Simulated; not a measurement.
# Quasiparticle gap of Bi2Te2Se (R-3m), part 2 of 3

Wanted: the gap of Bi2Te2Se (R-3m) with a many-body correction, and the time that it takes.

LDA, then G0W0 on it, plane waves, PAW. Known limits of the many-body steps: finite bands, screening cutoff and k mesh; no spin-orbit coupling in G0W0; band order with spin-orbit coupling not checked; large ε∞ on the G0W0 mesh.

So far. Step 2 (The LDA band structure): Over mesh and path the gap is 0.370 eV, direct, at k = Γ.

## (3) The quasiparticle correction

G0W0 replaces the xc potential by a self-energy built once from the orbitals of the start. Levels are corrected in the window of bands that the input names, at points of the mesh.

This step: G0W0 on LDA, plane waves, PAW.

Input file input.yaml:

```yaml
crystal:
  lattice:
    - [2.1609687617, 1.2476358963, 10.5855712543]
    - [-2.1609687617, 1.2476358963, 10.5855712543]
    - [0.0, -2.4952717926, 10.5855712543]
  atoms:
    - { symbol: Bi, position: [0.60827876, 0.60827876, 0.60827876] }
    - { symbol: Bi, position: [0.39172124, 0.39172124, 0.39172124] }
    - { symbol: Te, position: [0.21959513, 0.21959513, 0.21959513] }
    - { symbol: Te, position: [0.78040487, 0.78040487, 0.78040487] }
    - { symbol: Se, position: [0.0, 0.0, 0.0] }
kpoints:
  mp_grid: { grid: [4, 4, 4] }
hamiltonian:
  xc: lda
scf:
  occupations: { method: fixed }
gw:
  n_empty_bands: 1018
  ecut_chi: 190.0
  qp_bands: [v2, c2]
  qp_kpoints: band_edges
  screening: { model: contour_deformation }
```

Run with:

```sh
$ dft run input.yaml --threads 3 --pin off --max-ram 92160MiB --backend cuda --events-out ev --progress --plain --runs-dir out --devices 1 --max-vram 13GiB  # rebuilt from the run's record
```

Numbers of over 12 decimals in the logs are rounded to 6 here.

Log:

```text
GPUs: using 1 of 1 available (devices: 1).
[...]
GPU FFT provider: cuFFT
GPU libraries: cuBLAS 13.8.2, cuFFT 12.4.0, cuSOLVER 12.3.4
Crystal: 5 atoms, lattice volume = 171.239 Å³
Basis set: ecut = 420 eV, 3335 PW (Γ)
Bands: 47, of which v1, the nominal top of the filled ones, is band 39 counted from 1 (38 counted from 0)
Symmetry: 12 space group operations
[...]
k-points: 13 of 64
[...]
GPU buffer pool allocated for 421875 grid points (all kernels)
[...]
SCF iter   1: F=—  HF=-43210.638762 eV  |F-HF|=—  |Δ(HF+E_count)|=         —  Δρ=3.90e-3  dr2=3.01e-2  ethr=1.77e-3  ⟨swp⟩=5.0  Hψ=2060  notcnv=0  defer=67
[...]
SCF iter   8: F=-43210.629585 eV  HF=-43210.629585 eV  |F-HF|=1.40e-9  |Δ(HF+E_count)|=   1.69e-8  Δρ=1.75e-6  dr2=1.14e-8  ethr=1.28e-10  ⟨swp⟩=3.0  Hψ=1235  notcnv=0
SCF 1 converged in 8 iterations: F = -43210.629585 eV  dr2 = 1.14e-8
[...]
NSCF: frozen V_eff on 13 k-points
the band table was solved once the SCF had ended and its energy, with any forces and stress, was formed, with the checks that follow a solve (2491 applications of the Hamiltonian). They found nothing against the state; the energy, forces and stress were not computed again (output.eigenvalues in the input reference)
[...]
G₀W₀ screening: q 1/13
[... further progress lines ...]
[...]
SCF converged after 8 iterations
Free energy (F): -43210.629585 eV
[...]
Internal energy: -43210.629585 eV  (E = F + TS)
E sigma→0 (E₀):  -43210.629585 eV
Fermi energy:    7.648155 eV
[...]
--- Band table (eV; the first three rows and the last of 13) ---
  k-point 0: bands = [... 35 lower, 6.6483, 7.0618, 7.0618, 7.6482, 8.0157, 9.0070, 9.0070, 9.7970, ... 4 higher]
  k-point 1: bands = [... 35 lower, 6.1696, 6.7507, 6.9358, 7.2761, 8.7691, 9.7167, 9.8807, 10.3523, ... 4 higher]
  k-point 2: bands = [... 35 lower, 5.5011, 6.0484, 6.8535, 7.1236, 8.6816, 9.6152, 10.4819, 10.7266, ... 4 higher]
  k-point 12: bands = [... 35 lower, 6.7273, 6.9529, 6.9529, 7.0980, 8.4449, 9.1672, 9.1672, 9.6890, ... 4 higher]
--- G₀W₀: contour deformation, 8 samples at zero and on the imaginary axis and 1 off it, 64 q-points, 1018 empty bands' worth ---
  eigenvalues of the whole cell's RPA ε∞ on this k-mesh (on a slab, of 1 + 4πα/V) = 24.3220, 29.9680, 29.9680; static W/v taken at q = 0 is 0.027399
  gw.qp_kpoints: band_edges: 10 of 13 stored k-points solved, in 1 pass; an edge of the gap read off the rows below is read off those points alone
    valence top: of the k-points left out ik 3 came nearest to being solved in a further pass, in band 39 (counted from 1, as in the quasiparticle table): it holds the edge there only if its correction is more favourable than any solved in that band by at least 0.474 eV; those differ by 0.161 eV
    conduction bottom: of the k-points left out ik 9 came nearest to being solved in a further pass, in band 40 (counted from 1, as in the quasiparticle table): it holds the edge there only if its correction is more favourable than any solved in that band by at least 0.913 eV; those differ by 0.088 eV
  `?` marks the rows in doubt; gw_qp.tsv's column doubts and the gw_qp event give each row's grounds
    ik  band        ε_KS         Σx   Σc(E_QP)       V_xc       Z   E_QP_lin       E_QP  E_QP is
     0    38      7.0618   -15.8140     0.9719   -14.4712  0.7397     6.7177     6.6910  root ?
     0    39      7.6482   -14.9430    -0.0411   -14.7009  0.7567     7.3717     7.3650  root ?
     0    40      8.0157    -9.8618    -3.0737   -13.0731  0.7809     8.1527     8.1534  root
     0    41      9.0070   -10.0704    -3.3204   -13.5078  0.7621     9.1237     9.1239  root
     1    38      6.9358   -16.0378     1.1527   -14.5133  0.7335     6.5868     6.5640  root ?
     1    39      7.2761   -15.6451     0.6463   -14.6801  0.7421     6.9680     6.9575  root
     1    40      8.7691    -9.6833    -3.3179   -13.1159  0.7660     8.8839     8.8838  root
     1    41      9.7167   -10.2793    -3.6159   -14.0300  0.7485     9.8516     9.8515  root
     2    38      6.8535   -16.0073     1.1795   -14.4529  0.7350     6.4940     6.4786  root ?
     2    39      7.1236   -15.3351     0.5682   -14.4297  0.7478     6.8042     6.7863  root ?
     2    40      8.6816    -9.4086    -3.3036   -12.8441  0.7764     8.8130     8.8135  root
     2    41      9.6152    -9.9038    -3.5065   -13.5408  0.7591     9.7456     9.7458  root
     5    38      6.5252   -14.8681     0.9499   -13.6105  0.7238     6.2250     6.2175  root
     5    39      7.2524   -15.8918     0.7247   -14.7988  0.7454     6.9233     6.8841  root ?
     5    40      9.4409    -9.8987    -3.5469   -13.5968  0.7625     9.5916     9.5921  root
     5    41     10.1489   -10.3646    -3.8682   -14.3734  0.7431    10.2874    10.2896  root
     6    38      6.6264   -15.8488     1.3489   -14.1281  0.7215     6.2750     6.2545  root ?
     6    39      6.7284   -15.5443     0.9502   -14.2232  0.7392     6.3858     6.3574  root ?
     6    40      9.2307    -9.2018    -3.4632   -12.7595  0.7602     9.3253     9.3252  root
     6    41      9.3692    -9.1435    -3.5311   -12.7819  0.7551     9.4758     9.4765  root
     7    38      7.0130   -15.7918     1.0053   -14.4162  0.7373     6.6709     6.6426  root ?
     7    39      7.3558   -14.4201    -0.0426   -14.2528  0.7545     7.1477     7.1460  root
     7    40      8.2727   -10.3867    -3.0164   -13.4672  0.7614     8.3366     8.3367  root
     7    41      9.0818   -10.1387    -3.3596   -13.6137  0.7586     9.1970     9.1972  root
     8    38      7.0113   -16.0285     1.0851   -14.5710  0.7375     6.6608     6.6389  root ?
     8    39      7.4859   -15.5877     0.4190   -14.8563  0.7513     7.1838     7.1736  root
     8    40      8.5574    -9.6495    -3.2723   -13.0589  0.7769     8.6939     8.6945  root
     8    41      9.5570   -10.2001    -3.5146   -13.8495  0.7568     9.6914     9.6917  root
    10    38      6.9112   -15.8960     1.1392   -14.3856  0.7326     6.5646     6.5400  root ?
    10    39      7.3260   -15.0517     0.4223   -14.3454  0.7464     7.0473     7.0420  root
    10    40      8.9068   -10.3710    -3.3319   -13.8105  0.7591     9.0136     9.0144  root
    10    41      9.6355   -10.4257    -3.5245   -14.0815  0.7530     9.7667     9.7668  root
    11    38      6.8735   -15.7172     1.0429   -14.3061  0.7289     6.5420     6.5052  root ?
    11    39      6.9825   -15.5127     0.7171   -14.4521  0.7450     6.6596     6.6390  root ?
    11    40      9.3641    -9.4998    -3.4763   -13.1034  0.7654     9.4911     9.4914  root
    11    41      9.5233    -9.3330    -3.4974   -12.9548  0.7682     9.6474     9.6476  root
    12    38      6.9529   -15.7977     1.0680   -14.3594  0.7335     6.6106     6.5826  root ?
    12    39      7.0980   -14.6016     0.3188   -14.0702  0.7406     6.8881     6.8855  root
    12    40      8.4449   -10.1941    -3.2338   -13.4913  0.7536     8.5083     8.5082  root
    12    41      9.1672   -10.2183    -3.4093   -13.7418  0.7540     9.2813     9.2814  root
```

Run time: 2.9 min. Hardware: 1 × NVIDIA H100 80GB HBM3 (shared by 6 runs) with 3 threads of AMD EPYC 7R13 (Zen 3), shared host; peak memory 4.2 GiB.

Numbers from this step:

* bands summed: 1057
* RPA ε∞ on this mesh (eigenvalues): 24.32, 29.97, 29.97
* plane waves in the screening matrix: 1001
* q-points in the mesh: 64
* G0W0 gap over the corrected points: 0.7884 eV
* k of the valence top: 0, 0, 0
* k of the conduction bottom: 0, 0, 0
* starting gap on the mesh: 0.3676 eV
* Z at the valence top: 0.7567
* Z at the conduction bottom: 0.7809
* least direct G0W0 gap over the corrected points: 0.7884 eV

Over 10 of 13 irreducible mesh points the G0W0 gap is 0.788 eV, direct, at k = Γ. The LDA gap of this run on the mesh is 0.368 eV. The two states that bound the G0W0 gap lie that far apart at the start, so the correction of the gap is 0.788 − 0.368 = +0.420 eV. The start of this run differs from the step before in mesh (6×6×6 and 4×4×4). The program marks 14 of the 40 corrected levels as in doubt (Σc rises), among them the valence top.

Labels follow the order of the start: v1 is the top filled band, c1 the lowest empty one; levels that stay degenerate share a row, the window can cut a multiplet, doubted levels are not marked in this list, bands outside the window were not corrected, and the list may be a part of the corrected levels. Levels before and after the correction, in eV, zero at the valence-band top of each column:

|  | conduction bottom | valence top |
| --- | --- | --- |
| Kohn-Sham | 0.37 | 0.00 |
| G0W0 | 0.79 | 0.00 |

|  | level | occupation | energy (eV) |
| --- | --- | --- | --- |
| Kohn-Sham | Γ v2 | 2 | -0.586 |
| Kohn-Sham | Γ v1 | 2 | 0.000 |
| Kohn-Sham | Γ c1 | 0 | 0.368 |
| Kohn-Sham | Γ c2 | 0 | 1.359 |
| G0W0 | Γ v2 | 2 | -0.674 |
| G0W0 | Γ v1 | 2 | 0.000 |
| G0W0 | Γ c1 | 0 | 0.788 |
| G0W0 | Γ c2 | 0 | 1.759 |

The parts of the quasiparticle energy for the two states that bound the G0W0 gap, in eV on the run's own scale (QP = start + Σx + Σc − Vxc, with Σc at the quasiparticle energy):

| edge | k | band | start | Σx | Σc | Vxc | Z | QP |
| --- | --- | --- | --- | --- | --- | --- | --- | --- |
| valence top | Γ | 39 | 7.648 | −14.943 | −0.041 | −14.701 | 0.757 | 7.365 |
| conduction bottom | Γ | 40 | 8.016 | −9.862 | −3.074 | −13.073 | 0.781 | 8.153 |

(Continued in part 3 of 3.)

[Paths, hosts, dates, memory and timing lines, banners, echoed tables and standing remarks are left out of the program output.]

[Logs are printed without paths, hosts, clocks, repeated set-up lines and the standing remarks that a program may print on its own settings, such as how far it seeks lower states.]

[Runs of the session that timed out or met a known fault of the program may be left out.]

[Cells called generated may have been cut or substituted from an entry of the Crystallography Open Database or the Materials Project.]

[Hosts, paths, dates, database ids (printed as entryN), source tags and the programs' standing remarks are cut or masked in the printed files.]

[Where an RPA ε∞ is given, it is that of the G0W0 mesh and is not shown converged in it. Names of k-points follow the symmetry that the program found, which can be lower than the space group named. Band edges on a path are those of the sampled points; other points can move an edge, and change direct to indirect where valleys lie close.]

[Hybrid gaps are those of their k-mesh and are not shown converged in it.]
